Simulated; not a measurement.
# Angle-resolved view of monolayer Ga2C3N6, part 4 of 4

Aim: the bands that angle-resolved photoemission would see on monolayer Ga2C3N6, and the vacuum level.

DFT, PBEsol, plane-wave PAW, default files, scalar-relativistic.

So far, work function, upper face (eV): step 3 (relaxing the atoms) 4.79; step 4 (layer-resolved bands, DOS and potential) 4.83.

**5. Constant-energy maps**

Analysers record intensity over the zone at fixed energy, so the same weights are taken on a square grid of wave vectors.

Input file input.yaml:

```yaml
crystal:
  lattice:
    - [3.0008442666, 0.0, 0.0]
    - [0.0, 5.0029405984, 0.0]
    - [0.0, 0.0, 21.7866793847]
  atoms:
    - { symbol: "N", position: [0.0, 0.683399495, 0.6516288106] }
    - { symbol: C, position: [0.0, 0.4377427452, 0.6495137494] }
    - { symbol: "N", position: [0.0, 0.1928402179, 0.6495375467] }
    - { symbol: Ga, position: [0.5, 0.9333416405, 0.6274919367] }
    - { symbol: "N", position: [0.5, 0.9188754747, 0.5425433309] }
    - { symbol: C, position: [0.5, 0.0770451804, 0.5] }
    - { symbol: "N", position: [0.5, 0.235214886, 0.4574566691] }
    - { symbol: Ga, position: [0.5, 0.2207487202, 0.3725080633] }
    - { symbol: "N", position: [0.0, 0.9612501428, 0.3504624533] }
    - { symbol: C, position: [0.0, 0.7163476155, 0.3504862506] }
    - { symbol: "N", position: [0.0, 0.4706908658, 0.3483711894] }
kpoints:
  mp_grid: { grid: [12, 8, 1] }
scf:
  occupations: { method: fermi_dirac, width: 0.05 }
  n_extra_bands: 10
hamiltonian:
  xc: pbesol
  pseudopotentials: { kind: paw }
output:
  forces: true
  write_potential: true
  volumetric_format: []
  eigenstates:
    kpoints:
      - [0.3924938, -0.0128207, 0.0]
      - [0.4431193, -0.0128207, 0.0]
      - [0.4937448, -0.0128207, 0.0]
      - [-0.4556296, -0.0128207, 0.0]
      - [-0.4050041, -0.0128207, 0.0]
      - [-0.3543786, -0.0128207, 0.0]
      # [... 161 more points ...]
      - [-0.0506255, 0.0, 0.0]
      - [0.0, 0.0, 0.0]
    e_range: [-3.0, 1.5]
    unfold:
      supercell_matrix: [[1, 0, 0], [0, 1, 0], [0, 0, 1]]
      layers:
        axis: 3
        edges: [0.164773, 0.436749, 0.436849, 0.56315, 0.56325, 0.835226]
```

Run with:

```bash
dft run input.yaml --threads 2 --pin off --max-ram 6144MiB --backend cpu --events-out ev --progress --plain --runs-dir out
```

Numbers of over 12 decimals in the logs are rounded to 6 here.

Log:

```text
[...]
Crystal: 11 atoms, lattice volume = 327.084 Å³
Basis set: ecut = 420 eV, 6347 PW (Γ), exchange–correlation on 48×72×300 points (8 copies of the dense FFT grid, shifted against one another)
Bands: 44, of which v1, the nominal top of the filled ones, is band 34 counted from 1 (33 counted from 0)
Symmetry: 4 space group operations
[...]
k-points: 35 of 96
[...]
SCF iter   1: F=—  HF=-10496.457488 eV  |F-HF|=—  |Δ(HF+E_count)|=         —  Δρ=1.20e-2  dr2=1.08e0  ethr=1.77e-3  ⟨swp⟩=7.3  Hψ=7263  notcnv=0  defer=22
[...]
SCF iter   9: F=-10496.305738 eV  HF=-10496.305738 eV  |F-HF|=2.71e-7  |Δ(HF+E_count)|=   5.29e-7  Δρ=2.60e-6  dr2=1.06e-8  ethr=1.47e-10  ⟨swp⟩=20.0  Hψ=12361  notcnv=0
SCF 1 converged in 9 iterations: F = -10496.305738 eV  dr2 = 1.06e-8
[...]
SCF converged after 9 iterations
Free energy (F): -10496.305738 eV
[...]
Internal energy: -10496.288931 eV  (E = F + TS)
E sigma→0 (E₀):  -10496.297335 eV
Entropy (-TS):   -0.016807 eV (-1.528 meV/atom)
Fermi energy:    -0.693375 eV
[...]
--- Forces (eV/Å), atoms counted from 1 ---
  atom   1  N      0.00000000     0.01987955     0.00926093
  atom   2  C      0.00000000    -0.00353119     0.01790364
  atom   3  N      0.00000000    -0.00981486     0.00492335
  atom   4  Ga     0.00000000    -0.00117927     0.08888639
  atom   5  N      0.00000000    -0.00189327    -0.02405592
  atom   6  C      0.00000000     0.00000000     0.00000000
  atom   7  N      0.00000000     0.00189327     0.02405592
  atom   8  Ga     0.00000000     0.00117927    -0.08888639
  atom   9  N      0.00000000     0.00981486    -0.00492335
  atom  10  C      0.00000000     0.00353119    -0.01790364
  atom  11  N      0.00000000    -0.01987955    -0.00926093
  max |Σ_I F_I| component: 1.73e-18 eV/Å
--- Band table (eV; the first three rows and the last of 35) ---
  k-point 0: bands = [... 30 lower, -2.1357, -1.9624, -1.9621, -0.6361, 2.2227, 2.2237, 2.3863, 2.7958, ... 6 higher]
  k-point 1: bands = [... 30 lower, -2.1657, -2.1441, -2.1040, -0.6096, 2.3379, 2.4489, 2.4962, 2.9964, ... 6 higher]
  k-point 2: bands = [... 30 lower, -2.6196, -2.5599, -2.0271, -0.5715, 2.6791, 2.7822, 3.0187, 3.5227, ... 6 higher]
  k-point 34: bands = [... 30 lower, -3.4525, -2.9050, -2.0981, -1.8498, 2.0329, 2.1342, 3.9798, 4.0919, ... 6 higher]
```

Elapsed: 76 s, on 2 threads of Arm Neoverse V1, shared host; peak memory 1.3 GiB; 2.5 min of CPU time.

A(k, E = +0.00 eV), top over kx and ky. Zero: Fermi level; centre [0, 0, 0]; axes [1, 0, 0], [0, 1, 0].

Ten even steps from '0' (0.01 eV⁻¹) to '9' (2.86 eV⁻¹):
```
3000170000010100000710003
4101920000010100000291014
0839000000010100000009380
0000000000000000000000000
0000000000000000000000000
0000000000000000000000000
0000000000000000000000000
0000000000000000000000000
0000000000000000000000000
0000000000000000000000000
0193000000010100000003910
2211510000010100000151122
3000170000010100000710003
2211510000010100000151122
0193000000010100000003910
0000000000000000000000000
0000000000000000000000000
0000000000000000000000000
0000000000000000000000000
0000000000000000000000000
0000000000000000000000000
0000000000000000000000000
0839000000010100000009380
4101920000010100000291014
3000170000010100000710003
```
Columns: kx (Å⁻¹) from -1.27 to 1.27; rows upwards: ky (Å⁻¹) from -1.27 to 1.27.

A(k, E = -0.50 eV), top over kx and ky. Zero: Fermi level; centre [0, 0, 0]; axes [1, 0, 0], [0, 1, 0].

Ten even steps from '_' (0.01 eV⁻¹) to '@' (3.05 eV⁻¹):
```
__::....::________..__________..________::....::__
__==++@@__________________________________@@++==__
__________________________________________________
__________________________________________________
__________________________________________________
__________________________________________________
__________________________________________________
__________________________________________________
__________________________________________________
__________________________________________________
__________________________________________________
__..@@--__________________________________--@@..__
__::....::________..__________..________::....::__
__..@@--__________________________________--@@..__
__________________________________________________
__________________________________________________
__________________________________________________
__________________________________________________
__________________________________________________
__________________________________________________
__________________________________________________
__________________________________________________
__________________________________________________
__==++@@__________________________________@@++==__
__::....::________..__________..________::....::__
```
Columns: kx (Å⁻¹) from -1.27 to 1.27; rows upwards: ky (Å⁻¹) from -1.27 to 1.27.

Levels are drawn here with a half width of 0.05 eV, so heights of A(k,E) don't compare between steps with other widths.

In the map at +0.00 eV the intensity peaks 1.43 Å⁻¹ from the map's centre (the map runs past the first zone), and 7 % of the points pass 30 % of that peak; the grid step of 0.11 Å⁻¹ is coarse against sharp contours.

**6. Another try**

In this try the input is made faulty on purpose, to show what that does.

This step: DFT, PBEsol, plane-wave PAW, default files, scalar-relativistic; changed: scf.max_iter = 75.

input.yaml, the sections that differ from step 5:

```yaml
scf:
  n_extra_bands: 10
  max_iter: 75
output:
  forces: true
  write_potential: true
  volumetric_format: []
  dos:
    projected: true
    de: 0.05
    e_range: [-30, 12]
    method: { smearing: { sigma: 0.15, scheme: gaussian } }
# crystal, kpoints, hamiltonian: as in step 5
```

Log:

```text
Error: YAML parse error: `scf.occupations.method` is required: fixed only where the cell keeps a band gap throughout the run, explicit beside scf.occupations.values (under evaluate: without them), else a smearing such as fermi_dirac (scf.occupations.width is optional; its entry in the input reference gives the default)
```

Wall time 0.02 s (2 threads); peak memory 0.023 GiB.

The run ended with an error.

The program's message: “Error: YAML parse error: `scf.occupations.method` is required: fixed only where the cell keeps a band gap throughout the run, explicit beside scf.occupations.values (under evaluate: without them), els …”

The change that led to it: scf.occupations = null.

**7. What came out**

```
work function : 4.83 eV
```

The Fermi level of monolayer Ga2C3N6 lies 4.83 eV below the vacuum. At 21.2 eV the valence spectrum has its highest listed peaks within 10.8 eV at 1.3 eV (N 2p), 2.2 eV (N 2p) and 5.5 eV (N 2p). At 1486.7 eV the valence spectrum has its highest listed peaks within 13 eV at 2.3 eV (mixed, N 2p leading), 5.5 eV (mixed, N 2s leading), 7.0 eV (mixed, N 2s leading) and 10.4 eV (mixed, Ga 3d leading), and the deeper Ga 3d line at 14.8 eV is higher still (without the spin–orbit splitting that a measurement shows). The shell named is the one with most of the intensity, cross sections included, not always the one with most states there. In the main run, from 1486.7 eV towards hard X-rays the Ga 4s share grows by 14 points, as its cross section falls more slowly with photon energy than those of the shells it gains on. The structure comes from a computed Materials Project entry, not from a measurement. Semilocal functionals put filled localised shells such as Ga 3d too near the top of the filled states. Small or evenly spaced maxima in the DOS and spectra can be ripples of the k-mesh.

[Logs are printed without paths, hosts, clocks, repeated set-up lines and the standing remarks that a program may print on its own settings, such as how far it seeks lower states.]

[Hosts, paths, dates, database ids (printed as entryN), source tags and the programs' standing remarks are cut or masked in the printed files.]

[Maps of the electrostatic potential energy from the program leave out the sawtooth potential of an applied field or a dipole correction, so their vacuum need not be flat; work functions include it.]
